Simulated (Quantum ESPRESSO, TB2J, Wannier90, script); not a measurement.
# CoCl2: a test of exchange couplings that could not be completed, part 2 of 2

Aim: exchange couplings of CoCl2 from a Wannier model, and a test of them on the energies of other orders.

Quantum ESPRESSO, Wannier90 and TB2J; PBE, plane waves, collinear spins.

So far. Step 2 (Self-consistent run): The run ends ferromagnetic, in the typed pattern.

**7. Couplings by TB2J**

Run with:

```
OMP_NUM_THREADS=1 wann2J.py --posfile POSCAR --efermi 5.2824 --kmesh 7 7 5 --elements Co --prefix_up w_up --prefix_down w_dn --emin -17.3 --nz 60 --rcut 8 --np 1 --output_path TB2J_results > tb2j.out
```

Numbers of over 12 decimals in the logs are rounded to 6 here.

Output:

```text
TB2J version 0.9.22
Copyright (C) 2018-2026  TB2J group.
This software is distributed with the 2-Clause BSD License, without any warranty. For more details, see the LICENSE file delivered with this software.
Reading atomic structure from file ./POSCAR.
Reading Wannier90 hamiltonian: spin up.
Reading Wannier90 hamiltonian: spin down.
Starting to calculate exchange.
Using CPU for calculation.
starting to prepare eigenvalues and eigenvectors for 245 k-points...
Finished preparing eigenvalues and eigenvectors.
starting to prepare eigenvalues and eigenvectors for 245 k-points...
Finished preparing eigenvalues and eigenvectors.
A gap is found at -16.620835, set emin to it.
Green's function Calculation started.
All calculation finished. The results are in TB2J_results directory.
```

The first shells as TB2J gives them (meV; mean, least and largest), not tested:

```csv
pair,distance (Å),pairs,mean,least,largest
Co-Co,3.540,6,-0.214,-0.385,-0.0915
Co-Co,5.973,2,-0.0253,-0.0253,-0.0253
Co-Co,6.131,6,-0.0434,-0.0455,-0.042
Co-Co,6.943,12,-0.0404,-0.0412,-0.0398
```

**8. Order ferro +**

order.in

```
&control
  calculation = 'scf', prefix = 'w', outdir = './tmp', pseudo_dir = './pseudo'
/
&system
  ibrav = 0, nat = 3, ntyp = 2
  ecutwfc = 72
  occupations = 'smearing', smearing = 'fd', degauss = 0.003675
  nspin = 2
  starting_magnetization(1) = 0.265
/
&electrons
  conv_thr = 1e-07, mixing_beta = 0.25, mixing_mode = 'local-TF', electron_maxstep = 100
/
CELL_PARAMETERS angstrom
 3.54001195 0.00000000 0.00000000
 -1.77000598 3.06574028 0.00000000
 0.00000000 0.00000000 5.97250627
ATOMIC_SPECIES
 Co 1.0 Co.upf
 Cl 1.0 Cl.upf
ATOMIC_POSITIONS crystal
 Co 0.00000000 0.00000000 0.00000000
 Cl 0.66666667 0.33333333 0.77825512
 Cl 0.33333333 0.66666667 0.22174488
K_POINTS automatic
 10 10 5 0 0 0
```

Run with:

```
OMP_NUM_THREADS=1 mpirun -n 4 pw.x -nk 4 -in order.in > order.out
```

Output:

```text
[excerpt: banner, timings and solver notes left out]
[banner, memory and clock lines left out]
     bravais-lattice index     =            0
     lattice parameter (alat)  =       6.6897  a.u.
     unit-cell volume          =     437.4146 (a.u.)^3
     number of atoms/cell      =            3
     number of atomic types    =            2
     number of electrons       =        31.00
[...]
xc contribution           =     -74.01777341 Ry
     ewald contribution        =    -157.94438303 Ry
     total magnetization       =     3.00 Bohr mag/cell
     absolute magnetization    =     3.03 Bohr mag/cell
     convergence has been achieved in  13 iterations
     XML data file, charge density, pseudopotentials, collected wavefunctions
                                        0.00s GPU  (    1442 calls)
                                        0.00s GPU  (    1442 calls)
[key lines of the parts left out:]
!    total energy              =    -371.77065588 Ry
the Fermi energy is     5.2834 ev
```

Wall time 53 s (4 MPI ranks).

The run ends ferromagnetic, with a largest moment of 2.51 μB and 0.000 eV an atom from the first run.

**9. Order antiferro q=(0,1/2,0) +−**

order.in

```
&control
  calculation = 'scf', prefix = 'w', outdir = './tmp', pseudo_dir = './pseudo'
/
&system
  ibrav = 0, nat = 6, ntyp = 3
  ecutwfc = 72
  occupations = 'smearing', smearing = 'fd', degauss = 0.003675
  nspin = 2
  starting_magnetization(1) = 0.265
  starting_magnetization(2) = -0.265
/
&electrons
  conv_thr = 1e-07, mixing_beta = 0.25, mixing_mode = 'local-TF', electron_maxstep = 100
/
CELL_PARAMETERS angstrom
 3.54001195 0.00000000 0.00000000
 -3.54001195 6.13148056 0.00000000
 0.00000000 0.00000000 5.97250627
ATOMIC_SPECIES
 Co1 1.0 Co.upf
 Co2 1.0 Co.upf
 Cl 1.0 Cl.upf
ATOMIC_POSITIONS crystal
 Co1 0.00000000 0.00000000 0.00000000
 Co2 0.00000000 0.50000000 0.00000000
 Cl 0.66666667 0.16666666 0.77825512
 Cl 0.66666667 0.66666667 0.77825512
 Cl 0.33333333 0.33333334 0.22174488
 Cl 0.33333333 0.83333333 0.22174488
K_POINTS automatic
 10 5 5 0 0 0
```

Output:

```text
[excerpt: banner, timings and solver notes left out]
[banner, memory and clock lines left out]
     bravais-lattice index     =            0
     lattice parameter (alat)  =       6.6897  a.u.
     unit-cell volume          =     874.8293 (a.u.)^3
     number of atoms/cell      =            6
     number of atomic types    =            3
     number of electrons       =        62.00
     number of Kohn-Sham states=           37
     kinetic-energy cutoff     =      72.0000  Ry
[...]
absolute magnetization    =     5.51 Bohr mag/cell
     iteration #100     ecut=    72.00 Ry     beta= 0.25
     total energy              =    -743.53326816 Ry
     estimated scf accuracy    <       0.00001472 Ry
     total magnetization       =    -0.00 Bohr mag/cell
     absolute magnetization    =     5.51 Bohr mag/cell
     End of self-consistent calculation
     convergence NOT achieved after 100 iterations: stopping
     XML data file, charge density
                                        0.00s GPU  (   18155 calls)
                                        0.00s GPU  (   18155 calls)
```

It took 49 min on 4 MPI ranks.

The run stopped without converging, so none of its numbers is a property of the system.

**10. Order antiferro q=(0,1/2,1/2) +−**

Edit order.in of step 9 so:

```diff
@@ -17,3 +17,3 @@
  -3.54001195 6.13148056 0.00000000
- 0.00000000 0.00000000 5.97250627
+ -1.77000598 3.06574028 5.97250627
 ATOMIC_SPECIES
@@ -25,7 +25,7 @@
  Co2 0.00000000 0.50000000 0.00000000
- Cl 0.66666667 0.16666666 0.77825512
- Cl 0.66666667 0.66666667 0.77825512
- Cl 0.33333333 0.33333334 0.22174488
- Cl 0.33333333 0.83333333 0.22174488
+ Cl 0.66666667 0.77753911 0.77825512
+ Cl 0.66666667 0.27753911 0.77825512
+ Cl 0.33333333 0.22246089 0.22174488
+ Cl 0.33333333 0.72246089 0.22174488
 K_POINTS automatic
- 10 5 5 0 0 0
+ 10 10 10 0 0 0
```

Output:

```text
[excerpt: banner, timings and solver notes left out]
[banner, memory and clock lines left out]
     bravais-lattice index     =            0
     lattice parameter (alat)  =       6.6897  a.u.
     unit-cell volume          =     874.8293 (a.u.)^3
     number of atoms/cell      =            6
     number of atomic types    =            3
     number of electrons       =        62.00
     number of Kohn-Sham states=           37
     kinetic-energy cutoff     =      72.0000  Ry
[...]
total energy              =    -743.53218020 Ry
     estimated scf accuracy    <       0.00136903 Ry
     total magnetization       =    -0.01 Bohr mag/cell
     absolute magnetization    =     5.47 Bohr mag/cell
     iteration # 18     ecut=    72.00 Ry     beta= 0.25
     total energy              =    -743.53239815 Ry
     estimated scf accuracy    <       0.00108411 Ry
     total magnetization       =    -0.01 Bohr mag/cell
     absolute magnetization    =     5.46 Bohr mag/cell
     iteration # 19     ecut=    72.00 Ry     beta= 0.25
     iteration # 19     ecut=    72.00 Ry     beta= 0.25
```

Wall time 31 min (4 MPI ranks).

The run was cut off at its time limit.

**11. Results**

```json
{
 "test of the couplings": "not completed"
}
```

Fewer than two orders converged with their typed signs and full moments, so there is no difference of energies to predict.

[Logs and program files are shortened in this print: banners, set-up blocks, solver, clock and traceback lines can be left out without a mark of their own.]

[Logs are printed without paths, hosts, clocks, repeated set-up lines and the standing remarks that a program may print on its own settings, such as how far it seeks lower states.]

[Hosts, paths, dates, database ids (printed as entryN), source tags and the programs' standing remarks are cut or masked in the printed files.]

[Where a cell is said to come from a database of computed structures, the database is the Materials Project.]

[Lattice constants of own cells that a recipe calls measured were typed without a cited source.]

[This study's Quantum ESPRESSO runs used version 7.5.]
